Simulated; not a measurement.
# Charge state −2 of V_Sr in SrAl2S4 (Cccm)

Aim: the structure, spin and electronic states of V_Sr in SrAl2S4 (Cccm) with charge −2. The model is a cell of 56 host atoms with 1 Sr taken out.

Calculated with an electronic-structure code; plane-wave PAW DFT, PBEsol; relaxation and single points of a defect supercell at fixed charge in a uniform background.

### 1. The starting structure

The cell holds 55 atoms: 7 Sr, 16 Al and 32 S. Cell: a = 14.695 Å, b = 11.978 Å, c = 11.937 Å, α = 75.8°, β = 52.2°, γ = 52.0°. It derives from SrAl2S4 (space group Cccm). Nearest the centre at fractional (0.875, 0.375, 0.125): S30 at 3.07 Å, S26 at 3.07 Å, S34 at 3.07 Å, S37 at 3.07 Å, S46 at 3.11 Å, S42 at 3.11 Å, S43 at 3.11 Å, S44 at 3.11 Å. The cell carries charge −2.

Screening for the image-charge correction: ε∞ = (5.15, 4.65, 4.64), ε0 = (9.32, 8.46, 7.92), from a response run on this crystal (DFPT, PBEsol) at that run's own cell.

The cell's shortest repeat is 11.8 Å.

### 2. Relaxation, PBEsol

Random displacements of about 0.05 Å break the site symmetry at the start, so that the relaxation can reach a distorted minimum if there is one. Forces are taken at one point at (¼, ¼, ¼). The cell holds 2 electrons more than the neutral one, with a uniform background that keeps it neutral on the whole.

Contents of qm2.relax/input.yaml:

```yaml
crystal:
  lattice:
    - [0.0, 10.36681709, 10.41477452]
    - [5.91708563, 0.0, 10.41477452]
    - [5.91708563, 10.36681709, 0.0]
  atoms:
    - { symbol: Sr, position: [0.375, 0.875, 0.125] }
    - { symbol: Sr, position: [0.375, 0.875, 0.625] }
    - { symbol: Sr, position: [0.875, 0.375, 0.125] }
    - { symbol: Sr, position: [0.875, 0.375, 0.625] }
    - { symbol: Sr, position: [0.125, 0.625, 0.375] }
    - { symbol: Sr, position: [0.125, 0.625, 0.875] }
    - { symbol: Sr, position: [0.625, 0.125, 0.375] }
    - { symbol: Sr, position: [0.625, 0.125, 0.875] }
    - { symbol: Al, position: [0.11860939, 0.88139061, 0.11981368] }
    - { symbol: Al, position: [0.11860939, 0.88139061, 0.61981368] }
    - { symbol: Al, position: [0.61860939, 0.38139061, 0.11981368] }
    - { symbol: Al, position: [0.61860939, 0.38139061, 0.61981368] }
    - { symbol: Al, position: [0.38139061, 0.61860939, 0.38018632] }
    - { symbol: Al, position: [0.38139061, 0.61860939, 0.88018632] }
    - { symbol: Al, position: [0.88139061, 0.11860939, 0.38018632] }
    - { symbol: Al, position: [0.88139061, 0.11860939, 0.88018632] }
    - { symbol: Al, position: [0.36981368, 0.13018632, 0.36860939] }
    - { symbol: Al, position: [0.36981368, 0.13018632, 0.86860939] }
    - { symbol: Al, position: [0.86981368, 0.63018632, 0.36860939] }
    - { symbol: Al, position: [0.86981368, 0.63018632, 0.86860939] }
    - { symbol: Al, position: [0.13018632, 0.36981368, 0.13139061] }
    - { symbol: Al, position: [0.13018632, 0.36981368, 0.63139061] }
    - { symbol: Al, position: [0.63018632, 0.86981368, 0.13139061] }
    - { symbol: Al, position: [0.63018632, 0.86981368, 0.63139061] }
    - { symbol: S, position: [0.32363615, 0.67636385, 0.09106717] }
    - { symbol: S, position: [0.32363615, 0.67636385, 0.59106717] }
    - { symbol: S, position: [0.82363615, 0.17636385, 0.09106717] }
    - { symbol: S, position: [0.82363615, 0.17636385, 0.59106717] }
    - { symbol: S, position: [0.17636385, 0.82363615, 0.40893283] }
    - { symbol: S, position: [0.17636385, 0.82363615, 0.90893283] }
    - { symbol: S, position: [0.67636385, 0.32363615, 0.40893283] }
    - { symbol: S, position: [0.67636385, 0.32363615, 0.90893283] }
    - { symbol: S, position: [0.34106717, 0.15893283, 0.07363615] }
    - { symbol: S, position: [0.34106717, 0.15893283, 0.57363615] }
    - { symbol: S, position: [0.84106717, 0.65893283, 0.07363615] }
    - { symbol: S, position: [0.84106717, 0.65893283, 0.57363615] }
    - { symbol: S, position: [0.15893283, 0.34106717, 0.42636385] }
    - { symbol: S, position: [0.15893283, 0.34106717, 0.92636385] }
    - { symbol: S, position: [0.65893283, 0.84106717, 0.42636385] }
    - { symbol: S, position: [0.65893283, 0.84106717, 0.92636385] }
    - { symbol: S, position: [0.41743096, 0.91743096, 0.33256904] }
    - { symbol: S, position: [0.41743096, 0.91743096, 0.83256904] }
    - { symbol: S, position: [0.91743096, 0.41743096, 0.33256904] }
    - { symbol: S, position: [0.91743096, 0.41743096, 0.83256904] }
    - { symbol: S, position: [0.08256904, 0.08256904, 0.16743096] }
    - { symbol: S, position: [0.08256904, 0.08256904, 0.66743096] }
    - { symbol: S, position: [0.58256904, 0.58256904, 0.16743096] }
    - { symbol: S, position: [0.58256904, 0.58256904, 0.66743096] }
    - { symbol: S, position: [0.08256904, 0.58256904, 0.16743096] }
    - { symbol: S, position: [0.08256904, 0.58256904, 0.66743096] }
    - { symbol: S, position: [0.58256904, 0.08256904, 0.16743096] }
    - { symbol: S, position: [0.58256904, 0.08256904, 0.66743096] }
    - { symbol: S, position: [0.41743096, 0.41743096, 0.33256904] }
    - { symbol: S, position: [0.41743096, 0.41743096, 0.83256904] }
    - { symbol: S, position: [0.91743096, 0.91743096, 0.33256904] }
    - { symbol: S, position: [0.91743096, 0.91743096, 0.83256904] }
  supercell: [1, 1, 1]
  defects: [{ vacancy: 2 }]
total_charge: -2
basis:
  ecutwfc: 420
  xc_grid: 2
hamiltonian:
  xc: pbesol
kpoints:
  mp_grid: { grid: [1, 1, 1], shift: [0.25, 0.25, 0.25] }
scf:
  occupations: { method: fixed }
  max_iter: 100
output:
  forces: true
  charged_corrections: { epsilon: [5.15, 4.65, 4.64], static_epsilon: [9.32, 8.46, 7.92] }
relax:
  f_tol: 0.02
  max_steps: 80
  random_displacement: { amplitude: 0.05, seed: 7221 }
checkpoint:
  write: "../qm2.relax.run"
  compress: false
  write_wavefunctions: true
  write_every: 100000
```

Run with:

```bash
$ dft run input.yaml --threads 4 --pin off --max-ram 7536MiB --backend cpu --events-out ev --progress --plain --runs-dir out
```

Numbers of over 12 decimals in the logs are rounded to 6 here.

What it wrote:

```text
[... repeated set-up lines and file paths are left out, and long positions are rounded to six places ...]
Engine: dft, aarch64-unknown-linux-gnu
Pseudopotentials: kind: paw
Pseudopotential: Sr, paw, valence charge 10, recommended cutoff 420 eV (normal), Sr.paw
Pseudopotential: Al, paw, valence charge 3, recommended cutoff 420 eV (normal), Al.paw
Pseudopotential: S, paw, valence charge 6, recommended cutoff 420 eV (normal), S.paw
Functional definition: PBEsol
  exchange = pbesol_x
  correlation = pbesol_c
Crystal: 55 atoms, lattice volume = 1277.713 Å³
Basis set: ecut = 420 eV, 24919 PW (Γ), exchange–correlation on 200×162×160 points (8 copies of the dense FFT grid, shifted against one another)
Bands: 211, of which v1, the nominal top of the filled ones, is band 156 counted from 1 (155 counted from 0)
Symmetry: 1 space group operations
k-points: 1
Non-local potential: Sr, projectors of the file, l = 0: 3, l = 1: 2, l = 2: 2
Non-local potential: Al, projectors of the file, l = 0: 2, l = 1: 2, l = 2: 1
Non-local potential: S, projectors of the file, l = 0: 2, l = 1: 2, l = 2: 2
PAW form: soft (Blöchl's): semilocal exchange-correlation on the pseudo side does not see the compensation charge
PAW frozen core: Sr, regenerated for the run's functional, and the local potential with it (the file was generated under x = pbe(κ = 0.804, μ = 0.219515), c = pbe(β = 0.066725))
PAW frozen core: Al, regenerated for the run's functional, and the local potential with it (the file was generated under x = pbe(κ = 0.804, μ = 0.219515), c = pbe(β = 0.066725))
PAW frozen core: S, regenerated for the run's functional, and the local potential with it (the file was generated under x = pbe(κ = 0.804, μ = 0.219515), c = pbe(β = 0.066725))
PAW one-centre angular grid: Sr, 110 points (default); XC on 64 Gauss nodes
PAW one-centre angular grid: Al, 110 points (default); XC on 64 Gauss nodes
PAW one-centre angular grid: S, 110 points (default); XC on 64 Gauss nodes
Initial density: superposition of atomic densities (neutral atoms scaled as one to the charged cell's electrons: chi_scale 0, normalization atom), corrected by the library's trained network
Initial wavefunctions: pseudopotential atomic-orbital guess
Functional: x = pbesol(κ = 0.804, μ = 0.123457), c = pbesol(β = 0.046)
SCF iter   1: F=—  HF=-61220.630242 eV  |F-HF|=—  |Δ(HF+E_count)|=         —  Δρ=5.82e-3  dr2=7.28e-1  ethr=1.77e-3  ⟨swp⟩=8.0  Hψ=719  notcnv=0  defer=53
preconditioner: auto → Resta (q_TF=auto, 2.157 Å⁻¹)  ε∞=3.5  [insulator: Δε(μ)=3.691 eV  Ē_g=11.333 eV  n_scr=192 (ndim 8)  ℏωp=17.9 eV  f_vac=0.046  ε∞_Penn≈3.5]
SCF iter   2: F=—  HF=-61220.430643 eV  |F-HF|=—  |Δ(HF+E_count)|=   2.00e-1  Δρ=2.28e-3  dr2=1.11e-1  ethr=2.33e-4  ⟨swp⟩=3.0  Hψ=297  notcnv=0  defer=53
SCF iter   3: F=—  HF=-61220.402170 eV  |F-HF|=—  |Δ(HF+E_count)|=   2.85e-2  Δρ=6.18e-4  dr2=6.65e-3  ethr=3.55e-5  ⟨swp⟩=3.0  Hψ=321  notcnv=0  defer=53
SCF iter   4: F=—  HF=-61220.404807 eV  |F-HF|=—  |Δ(HF+E_count)|=   2.64e-3  Δρ=1.65e-4  dr2=7.15e-4  ethr=2.13e-6  ⟨swp⟩=3.0  Hψ=369  notcnv=0  defer=53
SCF iter   5: F=—  HF=-61220.405422 eV  |F-HF|=—  |Δ(HF+E_count)|=   6.15e-4  Δρ=6.52e-5  dr2=1.46e-4  ethr=2.29e-7  ⟨swp⟩=2.0  Hψ=266  notcnv=0  defer=53
SCF iter   6: F=—  HF=-61220.405542 eV  |F-HF|=—  |Δ(HF+E_count)|=   1.21e-4  Δρ=2.75e-5  dr2=2.55e-5  ethr=4.68e-8  ⟨swp⟩=2.0  Hψ=257  notcnv=0  defer=53
SCF iter   7: F=-61220.405616 eV  HF=-61220.405610 eV  |F-HF|=6.03e-6  |Δ(HF+E_count)|=   6.77e-5  Δρ=8.79e-6  dr2=2.59e-6  ethr=3.21e-9  ⟨swp⟩=5.0  Hψ=679  notcnv=0
SCF 1 converged in 7 iterations: F = -61220.405616 eV  dr2 = 2.59e-6
  greatest PAW one-centre occupation: 0.986 electrons in one spin orbital (limit 2), on the Sr atom at site 3 (counted from 0), in its partial waves of l = 0
relax step   1: F+E_penalty+E_count = -61220.40561614 eV  Δ(F+E_penalty+E_count) = +0.000e0 eV  max|allowed force component| = 1.533e0 eV/Å  Δτ_max = 0.0000 Å  (7 SCF iters, dr2 threshold 1.00e-5 eV, accepted)
[... the SCF cycles and remarks between the steps are left out from here to the last step ...]
relax step   2: F+E_penalty+E_count = -61221.00948662 eV  Δ(F+E_penalty+E_count) = -6.039e-1 eV  max|allowed force component| = 6.035e-1 eV/Å  Δτ_max = 0.1598 Å  (5 SCF iters, dr2 threshold 1.00e-4 eV, accepted)
relax step   3: F+E_penalty+E_count = -61221.23581325 eV  Δ(F+E_penalty+E_count) = -2.263e-1 eV  max|allowed force component| = 6.651e-2 eV/Å  Δτ_max = 0.1216 Å  (5 SCF iters, dr2 threshold 2.28e-5 eV, accepted)
relax step   4: F+E_penalty+E_count = -61221.24007080 eV  Δ(F+E_penalty+E_count) = -4.258e-3 eV  max|allowed force component| = 3.856e-2 eV/Å  Δτ_max = 0.0203 Å  (6 SCF iters, accepted)
SCF iter   1: F=—  HF=-61221.240520 eV  |F-HF|=—  |Δ(HF+E_count)|=         —  Δρ=3.76e-4  dr2=1.64e-3  ethr=5.43e-6  ⟨swp⟩=6.0  Hψ=403  notcnv=0  defer=53
SCF iter   2: F=—  HF=-61221.240291 eV  |F-HF|=—  |Δ(HF+E_count)|=   2.29e-4  Δρ=2.05e-4  dr2=4.60e-4  ethr=5.27e-7  ⟨swp⟩=1.0  Hψ=219  notcnv=0  defer=53
SCF iter   3: F=—  HF=-61221.240221 eV  |F-HF|=—  |Δ(HF+E_count)|=   6.97e-5  Δρ=2.46e-5  dr2=8.40e-6  ethr=1.47e-7  ⟨swp⟩=3.0  Hψ=277  notcnv=0  defer=52
SCF iter   4: F=—  HF=-61221.241173 eV  |F-HF|=—  |Δ(HF+E_count)|=   9.52e-4  Δρ=7.54e-6  dr2=8.54e-7  ethr=2.69e-9  ⟨swp⟩=2.0  Hψ=311  notcnv=0  defer=49
SCF iter   5: F=—  HF=-61221.241173 eV  |F-HF|=—  |Δ(HF+E_count)|=   3.01e-7  Δρ=2.14e-6  dr2=1.20e-7  ethr=3.21e-11  ⟨swp⟩=5.0  Hψ=775  notcnv=0
SCF iter   6: F=-61221.241173 eV  HF=-61221.241173 eV  |F-HF|=1.43e-8  |Δ(HF+E_count)|=   5.28e-8  Δρ=7.01e-7  dr2=1.41e-8  ethr=3.21e-11  ⟨swp⟩=4.0  Hψ=593  notcnv=0
SCF 5 converged in 6 iterations: F = -61221.241173 eV  dr2 = 1.41e-8
relax step   5: F+E_penalty+E_count = -61221.24117313 eV  Δ(F+E_penalty+E_count) = -1.102e-3 eV  max|allowed force component| = 1.949e-2 eV/Å  Δτ_max = 0.0116 Å  (6 SCF iters, accepted)
NSCF: frozen V_eff on 1 k-points
the band table was solved once a step of the walk had ended and its energy, with any forces and stress, was formed, with the checks that follow a solve (1195 applications of the Hamiltonian). They found nothing against the state; [...]
SCF converged after 6 iterations
Free energy (F): -61221.241173 eV
Harris-Foulkes:  -61221.241173 eV  (|F-HF|=1.43e-8)
Internal energy: -61221.241173 eV  (E = F + TS)
E sigma→0 (E₀):  -61221.241173 eV
Fermi energy:    4.173454 eV
--- Per-component energies (eV) ---
  E_band       = -968.879314
  E_kinetic    = 5560.029475
  E_local      = -10143.379478  (includes V_loc(G=0)·N_el)
  E_nonlocal   = 2503.357384
  E_hartree    = 3031.991956
  E_xc         = -4945.346869
  E_vxc        = -4441.366537  (∫ρ·V_xc dr)
  E_paw        = -44484.091744  (= ΣΔE_a)
  E_vpaw       = -511.505540  (= ΣTr[D̂ρ^β])
  E_aug_tail   = 0.000001  (compensation charges beyond the density's cutoff)
  E_ewald      = -12747.030931
  E_core_change = 3.229034  (= ΣΔE_core)
  E_smearing   = -0.000000  (= −TS)
  E_closure    = -0.000000  (closes the sum)
  E_deformation_potential = -23.733694  (in the stress; not in F)
  Σ components = -61221.241173   (vs F -61221.241173, Δ=0.00e0)
--- Forces (eV/Å), atoms counted from 1 ---
  atom   1  Sr    -0.00005972     0.00134535     0.00415845
  atom   2  Sr     0.00043038     0.00185620    -0.00159307
  [... 7 atoms left out ...]
  atom  10  Al    -0.00220528    -0.00364378    -0.00002145
  [... 9 atoms left out ...]
  atom  20  Al     0.00046951    -0.00397704     0.00085254
  [... 5 atoms left out ...]
  atom  26  S     -0.00563833     0.00055937    -0.00155662
  [... 3 atoms left out ...]
  atom  30  S      0.00486661    -0.00256874     0.00011452
  [... 3 atoms left out ...]
  atom  34  S     -0.01070905     0.00307135    -0.00149825
  [... 2 atoms left out ...]
  atom  37  S      0.01409740    -0.00564059    -0.00362996
  [... 4 atoms left out ...]
  atom  42  S      0.01494663    -0.00221455     0.00072683
  atom  43  S      0.00041694     0.00246650     0.00147283
  atom  44  S     -0.01192795     0.00069160    -0.00022477
  [... 1 atom left out ...]
  atom  46  S      0.00413569    -0.00032422    -0.00048261
  [... 9 atoms left out ...]
  max |Σ_I F_I| component: 2.45e-5 eV/Å
--- Charged-cell corrections in eV (Makov–Payne, q = -2.000 e, ε = [9.320, 8.460, 7.920]) ---
  F (periodic)     = -61221.241173  (uncorrected; the corrections below are reported, never added to it)
  E_corr1          = +0.892876  (monopole, q²α_M/2ε̄L, of the cell on which ε is isotropic)
  F Makov-Payne    = -61220.348297  (F + E_corr1; no measured alignment; for a localised charge, not one spread in a band: unchecked)
  no potential alignment in this run, which stands beside a crystal: run the host's input off dft write-host-input, and read the two finished runs by dft place-levels (neither reads a slab, a wire or a sheet, whose cell leaves a vacuum)
--- Band table (eV) ---
  k-point 0: bands = ["-29.6322", "-29.6119", "-29.6000", "-29.4823", [... 203 left out ...] "10.3488", "10.3931", "10.4289", "10.4492"]
--- Relaxed structure (5 steps of the walk, 5 accepted, 0 SCFs on fresh bases) ---
  F+E_penalty+E_count = -61221.24117313 eV   max|allowed force component| = 1.949e-2 eV/Å
  atoms:
    - { symbol: Sr, position: [0.374251, 0.874737, 0.125505] }
    - { symbol: Sr, position: [0.374446, 0.875026, 0.625372] }
    [... 7 atoms left out ...]
    - { symbol: Al, position: [0.626324, 0.380916, 0.119415] }
    [... 9 atoms left out ...]
    - { symbol: Al, position: [0.122605, 0.369134, 0.131704] }
    [... 5 atoms left out ...]
    - { symbol: S, position: [0.824876, 0.171206, 0.091949] }
    [... 3 atoms left out ...]
    - { symbol: S, position: [0.670866, 0.325222, 0.412129] }
    [... 3 atoms left out ...]
    - { symbol: S, position: [0.841472, 0.661281, 0.075196] }
    [... 2 atoms left out ...]
    - { symbol: S, position: [0.160710, 0.341908, 0.922300] }
    [... 4 atoms left out ...]
    - { symbol: S, position: [0.915662, 0.416209, 0.339597] }
    - { symbol: S, position: [0.915071, 0.416825, 0.828801] }
    - { symbol: S, position: [0.088813, 0.078265, 0.166445] }
    [... 1 atom left out ...]
    - { symbol: S, position: [0.578098, 0.589039, 0.165889] }
    [... 9 atoms left out ...]
```

Wall time 55 s (4 threads of Arm Neoverse V1, shared host); peak memory 1.8 GiB; 3.5 min of CPU time.

Step by step:

```csv
step,energy less that of the first step (eV),largest force component (eV/Å)
1,0.0000,1.5333
2,-0.6039,0.6035
3,-0.8302,0.0665
4,-0.8345,0.0386
5,-0.8356,0.0195
```

The atoms that moved most (Å, from the sites as typed, ahead of the random displacement, the mean shift of all atoms taken out):

```csv
atom,dx,dy,dz,length
Al14,0.006,-0.076,0.083,0.113
Al10,-0.007,0.078,0.081,0.112
Al20,-0.004,-0.074,-0.080,0.109
Al19,0.006,0.073,-0.079,0.108
S43,-0.028,-0.062,-0.025,0.072
S46,0.027,-0.061,0.026,0.071
S44,-0.033,0.056,0.026,0.070
S42,0.032,0.056,-0.026,0.070
```

The largest force component ends at 0.0195 eV/Å, within the tolerance of 0.02 eV/Å. The energy fell by 0.84 eV, counted from the randomly displaced start.

Neighbours of the ideal centre at the end:

```csv
atom,distance (Å)
S37,3.100
S34,3.104
S26,3.115
S30,3.115
S42,3.166
S44,3.167
S43,3.169
S46,3.172
```

[end of part 1 of 2]

[Logs are printed without paths, hosts, clocks, repeated set-up lines and the standing remarks that a program may print on its own settings, such as how far it seeks lower states.]

[Hosts, paths, dates, database ids (printed as entryN), source tags and the programs' standing remarks are cut or masked in the printed files.]

[A defect's name tells the site on which it was built; relaxed atoms can leave that site.]

[For some hosts the program warned that the k-mesh of the response run may be too coarse for force constants and the static dielectric constant; such warnings are not shown here.]
